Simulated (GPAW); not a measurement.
# Near-edge structure at the P K edge of SrMn2P2 (P-3m1), part 2 of 3

What does one-electron theory with a core hole give for the P K edge of SrMn2P2 (P-3m1)?

GPAW 26.7.0; X-ray absorption from dipole matrix elements to empty bands, plane-wave PAW LDA.

So far. Step 2 (The field without a hole): The mesh shows no gap, so the system is treated as a metal and the core electron is put at the Fermi level (neutral cell).

## Step 4: Spectrum with XCH, P atom 4

The holes are 6.7 Å apart. In GPAW the data set carries the hole's charge, so charge=0 means a charged cell and charge=-1 a neutral one. The excited electron is kept in the cell, where it fills the lowest empty states and screens the hole. After the field has converged, empty bands are computed with the density fixed and the dipole matrix elements are summed.

The absorber has 1 Mn at 2.27 Å and 3 Mn at 2.32 Å (4-fold, site symmetry 3m).

The input, xas.py:

```python
import numpy as np
from ase import Atoms
from ase.parallel import parprint, paropen
from gpaw import GPAW, PW, FermiDirac, Mixer, MixerDif, setup_paths
from gpaw.test import gen
setup_paths.insert(0, '.')
gen('P', name='fch1s', xcname='LDA', corehole=(1, 0, 1), write_xml=True)
from gpaw.mpi import world
world.barrier()

atoms = Atoms('Sr3Mn6P6',
    cell=[[5.77758957, 3.33569289, 0],
     [5.77758957, -3.33569289, 0],
     [0, 0, -7.125747]],
    scaled_positions=[[0, 0, 0],
     [0.33333333, 0.33333333, 0],
     [0.66666667, 0.66666667, 0],
     [0.33333333, 0.66666667, 0.387774],
     [0.66666667, 0, 0.387774],
     [0, 0.33333333, 0.387774],
     [0.33333333, 0, 0.612226],
     [0.66666667, 0.33333333, 0.612226],
     [0, 0.66666667, 0.612226],
     [0.33333333, 0.66666667, 0.705941],
     [0.66666667, 0, 0.705941],
     [0, 0.33333333, 0.705941],
     [0.33333333, 0, 0.294059],
     [0.66666667, 0.33333333, 0.294059],
     [0, 0.66666667, 0.294059]],
    magmoms=[0.0, 0.0, 0.0, 4.0, 4.0, 4.0, 4.0, 4.0, 4.0, 0.0, 0.0, 0.0, 0.0, 0.0, 0.0],
    pbc=True)
atoms.calc = calc = GPAW(legacy_gpaw=True, mode=PW(430), xc='LDA', setups={9: 'fch1s'},
    kpts={'size': (3, 3, 3), 'gamma': True}, occupations=FermiDirac(0.1),
    charge=-1, mixer=MixerDif(0.05, 8, 50), maxiter=150,
    convergence={'density': 0.0001}, txt='scf.txt')
energy = atoms.get_potential_energy() + calc.get_reference_energy()
ef = calc.get_fermi_level()
out = dict(energy=energy, fermi=ef, forces=atoms.get_forces().tolist(), magmoms=atoms.get_magnetic_moments().tolist())
parprint(f'all-electron energy {energy:.4f} eV, Fermi level {ef:.4f} eV')
ev = np.array([[calc.get_eigenvalues(k, s) for k in range(len(calc.get_ibz_k_points()))] for s in range(calc.get_number_of_spins())])
out['homo'], out['lumo'], out['counts'] = ev[ev < ef].max(), ev[ev > ef].min(), sorted(set((ev < ef).sum((0, 2)).tolist()))
out['filled'] = (ev[:, 0] < ef).sum(1).tolist()

from ase.units import Ha
from gpaw.xas import dipole_matrix_elements
nb = int(calc.get_number_of_electrons() / 2) + 196
top, nb = nb, nb + 8 + nb // 12
nscf = calc.fixed_density(kpts={'size': (4, 4, 3), 'gamma': True}, nbands=nb,
    convergence={'bands': top, 'eigenstates': 1e-5}, maxiter=60, txt='nscf.txt')
cell = atoms.cell.array
ops = [cell.T @ U.T @ np.linalg.inv(cell.T) for U in nscf.wfs.kd.symmetry.op_scc]
E = np.arange(-6, 34, 0.1)
fwhm = np.interp(E, [4, 25], [0.9, 3.5])
Y, X, zero, highest = 0, 0, 1e9, 1e9
for spin in range(nscf.get_number_of_spins()):
    wfs = nscf.wfs
    A = dipole_matrix_elements(wfs.setups[9])
    eps = np.zeros((wfs.kd.nibzkpts, nb))
    d = np.zeros((3, A.shape[1], wfs.kd.nibzkpts, nb), complex)
    for kpt in wfs.kpt_u:
        if kpt.s == spin and 9 in kpt.P_ani:
            eps[kpt.k] = kpt.eps_n * Ha
            d[:, :, kpt.k] = (kpt.weight * wfs.nspins / 2) ** 0.5 * np.inner(A, kpt.P_ani[9])
    world.sum(eps)
    world.sum(d)
    T = np.einsum('amkn,bmkn->abkn', d, d.conj()).real
    T = sum(np.einsum('ai,ijkn,bj->abkn', R, T, R) for R in ops) / len(ops)
    empty = eps > ef
    zero, highest = min(zero, eps[empty].min()), min(highest, eps[:, top - 1].min())
    lines = [(eps, T, empty)] if spin == 0 else lines + [(eps, T, empty)]
for eps, T, empty in lines:
    f = np.einsum('aakn->akn', T).reshape(3, -1)
    x = eps.ravel() - zero
    w = np.interp(x, E, fwhm) / 2.35482
    g = np.exp(-0.5 * ((E[:, None] - x) / w) ** 2) / (w * (2 * np.pi) ** 0.5)
    Y = Y + (f * empty.ravel()) @ g.T
    X = X + (f * ~empty.ravel()) @ g.T
out.update(E=E.round(2).tolist(), xas=Y.tolist(), xes=X.tolist(), zero=zero, valid=highest - zero, nk=len(eps), nb=nb)
for i in range(0, len(E), 10):
    parprint(f'{E[i]:7.2f}', *(f'{v:10.3e}' for v in Y[:, i]))
import json
with paropen('out.json', 'w') as f:
    json.dump(out, f)
```

Run with:

```
$ OMP_NUM_THREADS=1 mpirun -n 4 gpaw python xas.py
```

Numbers of over 12 decimals in the logs are rounded to 6 here.

Log:

```text
Input parameters:
  charge: -1
  convergence: {density: 0.0001}
  kpts: {gamma: True,
         size: (3, 3, 3)}
  maxiter: 150
  mixer: {backend: pulay,
          beta: 0.05,
          method: difference,
          nmaxold: 8,
          weight: 50}
  mode: {ecut: 430.0,
         name: pw}
  occupations: {fixmagmom: False,
                name: fermi-dirac,
                width: 0.1}
  setups: {9: fch1s}

Initialize ...

[... PAW data sets ...]

Reference energy: -501401.110730  # eV

Spin-polarized calculation.
Initial magnetic moment: 24.000000

[... convergence settings ...]
Symmetries present (total): 2
  [... symmetry matrices ...]

27 k-points: 3 x 3 x 3 Monkhorst-Pack grid
10 k-points in the irreducible part of the Brillouin zone
       k-points in crystal coordinates                weights
   0:     0.00000000    0.00000000    0.00000000          1/27
   1:     0.00000000    0.00000000    0.33333333          2/27
   2:     0.33333333   -0.33333333   -0.33333333          2/27
   3:     0.33333333   -0.33333333    0.00000000          2/27
   4:     0.33333333   -0.33333333    0.33333333          2/27
   5:     0.33333333    0.00000000   -0.33333333          4/27
   6:     0.33333333    0.00000000    0.00000000          4/27
   7:     0.33333333    0.00000000    0.33333333          4/27
   8:     0.33333333    0.33333333    0.00000000          2/27
   9:     0.33333333    0.33333333    0.33333333          4/27

Wave functions: Plane wave expansion
  Cutoff energy: 430.000 eV
  Number of coefficients (min, max): 5511, 5574
  Pulay-stress correction: 0.000000 eV/Ang^3 (de/decut=0.000000)
  Using FFTW library
  Wavefunction extrapolation:
    Improved wavefunction reuse through dual PAW basis

Occupation numbers: Fermi-Dirac:
  width: 0.1000  # eV

Eigensolver
   Davidson(niter=2)

Densities:
  Coarse grid: 32*32*35 grid
  Fine grid: 64*64*70 grid
  Total Charge: 0.000000

Density mixing:
  Method: difference
  Backend: pulay
  Linear mixing parameter: 0.05
  old densities: 8
  Width of damping distribution: 1.1
  Damping of long wavelength oscillations: 50

[... Hamiltonian set-up ...]
Number of atoms: 15
Number of atomic orbitals: 117
Number of bands in calculation: 109
Number of valence electrons: 151
Bands to converge: occupied

... initialized

Initializing position-dependent things.

Density initialized from atomic densities
Creating initial wave functions:
  109 bands from LCAO basis set

        Sr        Sr        Sr

              P    Mn  P

             Mn  P    Mn
              Mn   P   Mn

             P   Mn   P

Atomic positions and initial magnetic moments

Positions:
   0 Sr     0.000000    0.000000    0.000000    ( 0.0000,  0.0000,  0.0000)
   1 Sr     3.851726    0.000000    0.000000    ( 0.0000,  0.0000,  0.0000)
   2 Sr     7.703453   -0.000000    0.000000    ( 0.0000,  0.0000,  0.0000)
   3 Mn     5.777590   -1.111898   -2.763179    ( 0.0000,  0.0000,  4.0000)
   4 Mn     3.851726    2.223795   -2.763179    ( 0.0000,  0.0000,  4.0000)
   5 Mn     1.925863   -1.111898   -2.763179    ( 0.0000,  0.0000,  4.0000)
   6 Mn     1.925863    1.111898   -4.362568    ( 0.0000,  0.0000,  4.0000)
[...]
12 P      1.925863    1.111898   -2.095390    ( 0.0000,  0.0000,  0.0000)
  13 P      5.777590    1.111898   -2.095390    ( 0.0000,  0.0000,  0.0000)
  14 P      3.851726   -2.223795   -2.095390    ( 0.0000,  0.0000,  0.0000)

Unit cell:
           periodic     x           y           z      points  spacing
  1. axis:    yes    5.777590    3.335693    0.000000    32     0.1805
  2. axis:    yes    5.777590   -3.335693    0.000000    32     0.1805
  3. axis:    yes    0.000000    0.000000   -7.125747    35     0.2036

  Lengths:   6.671386   6.671386   7.125747
  Angles:   90.000000  90.000000  60.000000

Effective grid spacing dv^(1/3) = 0.1972

[...]
iter:  18  -143.295481c  -6.53  -3.75    +11.2499
iter:  19  -143.295423c  -6.75  -3.97    +11.2500
iter:  20  -143.295413c  -6.97  -4.22c   +11.2517
iter:  21  -143.295428c  -7.67c -4.41c   +11.2539

Converged after 21 iterations.

Dipole moment: (0.000000, -0.118078, -0.101550) |e|*Ang

Total magnetic moment: (0.000000, 0.000000, 11.253853)
Local magnetic moments:
   0 Sr ( 0.000000,  0.000000, -0.001679)
   1 Sr ( 0.000000,  0.000000, -0.001678)
   2 Sr ( 0.000000,  0.000000, -0.001678)
   3 Mn ( 0.000000,  0.000000,  1.813251)
   4 Mn ( 0.000000,  0.000000,  1.780248)
   5 Mn ( 0.000000,  0.000000,  1.780248)
   6 Mn ( 0.000000,  0.000000,  1.899378)
   7 Mn ( 0.000000,  0.000000,  1.899349)
   8 Mn ( 0.000000,  0.000000,  1.899378)
   9 P  ( 0.000000,  0.000000, -0.066162)
  10 P  ( 0.000000,  0.000000, -0.058773)
  11 P  ( 0.000000,  0.000000, -0.058773)
  12 P  ( 0.000000,  0.000000, -0.058421)
  13 P  ( 0.000000,  0.000000, -0.058420)
  14 P  ( 0.000000,  0.000000, -0.058421)

Energy contributions relative to reference atoms: (reference = -501401.110730)

Kinetic:        +45.780634
Potential:      -38.844781
External:        +0.000000
XC:            -149.976621
Entropy (-ST):   -0.399228
Local:           -0.055046
SIC:             +0.000000
--------------------------
Free energy:   -143.495042
Extrapolated:  -143.295428

Spin contamination: 1.810654 electrons
Showing only first 2 kpts
                      Up                     Down
 Kpt  Band  Eigenvalues  Occupancy  Eigenvalues  Occupancy
  0    73      6.22632    0.99992      7.76486    0.00250
  0    74      6.33816    0.99975      7.80226    0.00172
  0    75      6.36234    0.99968      7.80226    0.00172
  0    76      6.36235    0.99968      7.84572    0.00111

  1    73      6.22073    0.99992      7.81474    0.00152
  1    74      6.33196    0.99976      7.81478    0.00152
  1    75      6.36121    0.99968      7.85628    0.00100
  1    76      6.36122    0.99968      7.89628    0.00067

Fermi level: 7.16592

No gap
No difference between direct/indirect transitions

Forces in eV/Ang:
  0 Sr    0.00000    0.06979    0.03856
  1 Sr    0.06045   -0.03490    0.03855
  2 Sr   -0.06045   -0.03490    0.03855
  3 Mn    0.00000    0.00000   -0.38715
  4 Mn    0.00001    0.00001   -0.20612
  5 Mn   -0.00001    0.00001   -0.20612
  6 Mn   -0.04318    0.02495    0.26660
[...]
12 P     0.01972   -0.01137   -0.62984
 13 P     0.00000    0.02276   -0.62990
 14 P    -0.01972   -0.01137   -0.62984
Scalar-relativistic atomic LDA calculation for P (Phosphorus, Z=15)
Core hole in 1s state (1s occupation: 1.0)
450 radial gridpoints.
|------------------------------------------------|
|------------------------------------------------|
[... the atom generator's iteration count ...]

Energy contributions:
-------------------------
Kinetic:     +261.768075
XC:           -17.966184
Potential:   -505.274962
-------------------------
Total:       -261.473071

state      eigenvalue         ekin         rmax
-----------------------------------------------
1s^1.0 :   -82.316117   109.824186        0.067
2s^2.0 :    -7.841975    17.549438        0.402
2p^6.0 :    -6.203561    17.373857        0.327
3s^2.0 :    -0.984498     2.880452        1.418
3p^3.0 :    -0.625684     2.280322        1.541
-----------------------------------------------
(units: Bohr and Hartree)

Generating PAW setup
Kinetic energy of the core from tauc = 249.749155
Cutoffs:
rc(s)=1.800
rc(p)=1.800
rc(d)=1.800
rc(vbar)=1.620
rc(comp)=1.800
rc(nct)=1.800

Kinetic energy of the core states: 249.166204
Charge: 1.0
Core electrons: 9.0
Valence electrons: 5.0
Pseudo-core charge: 0.082129
Shape function alpha=3.086
Pseudo-electron charge 5.474914
state    eigenvalue         norm
--------------------------------
3s(2) :    -0.984498     1.193424
*s    :     0.015502
3p(3) :    -0.625684     1.001979
*p    :     0.374316
*d    :     0.000000
--------------------------------

Diagonalizing with gridspacing h=0.050

state   all-electron     PAW
-------------------------------
3s:      -0.984498    -0.984928
3p:      -0.625684    -0.626173
*d:                   -0.152187
*f:                   -0.017358
-------------------------------
all-electron energy -501544.4062 eV, Fermi level 7.1659 eV
  -6.00  4.968e-61  4.968e-61  2.244e-61
  -5.00  1.254e-44  1.254e-44  5.990e-45
  -4.00  3.416e-31  3.416e-31  1.795e-31
  -3.00  1.023e-20  1.023e-20  6.282e-21
  -2.00  3.581e-13  3.581e-13  2.803e-13
  -1.00  1.823e-08  1.823e-08  2.004e-08
  -0.00  2.602e-06  2.602e-06  3.598e-06
[...]
31.00  8.104e-06  8.104e-06  6.085e-06
  32.00  8.064e-06  8.064e-06  6.796e-06
  33.00  7.641e-06  7.641e-06  7.402e-06
```

Wall time 9.2 min (4 MPI ranks of Arm Neoverse V2, shared host); peak memory 0.9 GiB.

The P K spectrum, P atom 4, excited-electron core hole (neutral cell) (energy from the lowest empty level; intensity scaled to a mean of 1 over the first 20 eV; polarised curves are means over the symmetry-equivalent atoms):

```
E (eV)  isotropic  ε ⊥ c  ε ∥ c
  -2.0       0.00   0.00   0.00
  -1.4       0.00   0.00   0.00
  -0.8       0.01   0.01   0.01
  -0.2       0.21   0.19   0.26
   0.4       0.74   0.69   0.86
   1.0       1.09   1.20   0.88
   1.6       1.07   1.24   0.73
   2.2       0.98   1.12   0.70
   2.8       1.04   0.90   1.30
   3.4       0.96   0.70   1.46
   4.0       0.87   0.81   0.99
   4.6       0.86   0.93   0.73
   5.2       1.24   1.39   0.95
   5.8       1.41   1.54   1.15
   6.4       1.29   1.36   1.15
   7.0       1.32   1.34   1.29
   7.6       1.44   1.37   1.60
   8.2       1.39   1.21   1.75
   8.8       1.26   1.11   1.56
   9.4       1.17   1.15   1.21
  10.0       1.15   1.22   1.00
  10.6       1.09   1.17   0.94
  11.2       0.99   1.02   0.93
  11.8       0.89   0.88   0.91
  12.4       0.78   0.76   0.82
  13.0       0.70   0.69   0.73
  13.6       0.70   0.70   0.69
  14.2       0.73   0.76   0.68
  14.8       0.77   0.82   0.67
  15.4       0.81   0.88   0.67
  16.0       0.85   0.92   0.71
  16.6       0.89   0.94   0.78
  17.2       0.92   0.94   0.88
  17.8       0.94   0.93   0.97
  18.4       0.94   0.89   1.04
  19.0       0.91   0.84   1.05
  19.6       0.87   0.79   1.03
  20.2       0.83   0.76   0.98
  20.8       0.80   0.74   0.93
  21.4       0.78   0.73   0.87
  22.0       0.75   0.72   0.81
  22.6       0.72   0.71   0.76
  23.2       0.70   0.69   0.72
  23.8       0.68   0.67   0.69
  24.4       0.66   0.65   0.67
  25.0       0.65   0.64   0.66
  25.6       0.65   0.64   0.66
  26.2       0.66   0.66   0.66
  26.8       0.68   0.70   0.66
  27.4       0.71   0.75   0.64
  28.0       0.75   0.80   0.63
  28.6       0.79   0.87   0.63
  29.2       0.83   0.93   0.65
  29.8       0.88   0.98   0.68
  30.4       0.93   1.03   0.73
  31.0       0.97   1.06   0.79
  31.6       0.99   1.06   0.85
```

Main maxima below 24 eV (height): 1.3 eV (1.16), 2.6 eV (1.06), 5.8 eV (1.41), 7.7 eV (1.45) and 18.0 eV (0.94). A K edge sees empty p states on the absorber.

The total-energy difference is 2130.50 eV. The functional leaves an error in such absolute values: in the free atom LDA prices this hole 8.5 eV below PBE (computed apart), and PBE is itself good to a few eV.

## Step 5: Spectrum with FCH, P atom 4

The holes are 6.7 Å apart. In GPAW the data set carries the hole's charge, so charge=0 means a charged cell and charge=-1 a neutral one. The excited electron is left out and a uniform background balances the charge. After the field has converged, empty bands are computed with the density fixed and the dipole matrix elements are summed.

Changed against the first core-hole run: core hole to FCH.

xas.py: that of step 4 with these lines changed.

```diff
@@ -33,3 +33,3 @@
     kpts={'size': (3, 3, 3), 'gamma': True}, occupations=FermiDirac(0.1),
-    charge=-1, mixer=MixerDif(0.05, 8, 50), maxiter=150,
+    charge=0, mixer=MixerDif(0.05, 8, 50), maxiter=150,
     convergence={'density': 0.0001}, txt='scf.txt')
```

Log:

```text
Input parameters:
  convergence: {density: 0.0001}
  kpts: {gamma: True,
         size: (3, 3, 3)}
  maxiter: 150
  mixer: {backend: pulay,
          beta: 0.05,
          method: difference,
          nmaxold: 8,
          weight: 50}
  mode: {ecut: 430.0,
         name: pw}
  occupations: {fixmagmom: False,
                name: fermi-dirac,
                width: 0.1}
  setups: {9: fch1s}

Initialize ...

[...]
3s:      -0.984498    -0.984928
3p:      -0.625684    -0.626173
*d:                   -0.152187
*f:                   -0.017358
-------------------------------
all-electron energy -501551.5082 eV, Fermi level 7.0313 eV
  -6.00  2.961e-61  2.962e-61  1.162e-61
  -5.00  7.453e-45  7.453e-45  3.477e-45
  -4.00  2.089e-31  2.089e-31  1.157e-31
  -3.00  6.692e-21  6.692e-21  4.399e-21
[...]
32.00  8.109e-06  8.109e-06  6.702e-06
  33.00  7.721e-06  7.721e-06  7.323e-06
[key lines of the parts left out:]
Converged after 24 iterations.
Dipole moment: (0.000000, -0.113024, -0.096469) |e|*Ang
Free energy:   -150.593868
Fermi level: 7.03135
```

The job ended after 9.3 min (4 MPI ranks; peak memory 0.9 GiB; 37 min of CPU time).

```
E (eV)  first run  this run
  -2.0       0.00      0.00
  -1.0       0.00      0.00
   0.0       0.38      0.34
   1.0       1.09      1.10
   2.0       0.95      0.97
   3.0       0.99      0.96
   4.0       0.87      0.90
   5.0       1.12      0.99
   6.0       1.38      1.41
   7.0       1.32      1.30
   8.0       1.43      1.44
   9.0       1.22      1.26
  10.0       1.15      1.15
  11.0       1.02      1.05
  12.0       0.86      0.89
  13.0       0.70      0.73
  14.0       0.72      0.71
  15.0       0.78      0.77
  16.0       0.85      0.84
  17.0       0.91      0.90
  18.0       0.94      0.94
  19.0       0.91      0.92
  20.0       0.85      0.86
  21.0       0.80      0.80
  22.0       0.75      0.76
  23.0       0.71      0.71
  24.0       0.67      0.67
  25.0       0.65      0.65
  26.0       0.66      0.65
  27.0       0.69      0.69
  28.0       0.75      0.74
  29.0       0.82      0.81
  30.0       0.90      0.89
  31.0       0.97      0.96
  32.0       1.00      1.00
```

Against the first run the r.m.s. difference is 3 %. The highest intensity below 16 eV goes from 7.7 eV (1.45) to 7.9 eV (1.45).

The photon energy of the zero moves by -0.06 eV.

(Part 2 of 3 ends here.)

[Banner, clock and machine lines of the logs are left out without a mark of their own.]

[Logs are printed without paths, hosts, clocks, repeated set-up lines and the standing remarks that a program may print on its own settings, such as how far it seeks lower states.]

[Hosts, paths, dates, database ids (printed as entryN), source tags and the programs' standing remarks are cut or masked in the printed files.]

[Lists of maxima count a maximum above −3 eV only where it reaches 4 % of the highest in the window and stands out from its surroundings by 2 % of it (1.5 % where it reaches 55 %); shoulders and weaker maxima are passed over, and of the rest the first, up to two pre-edge ones and the few strongest are named.]
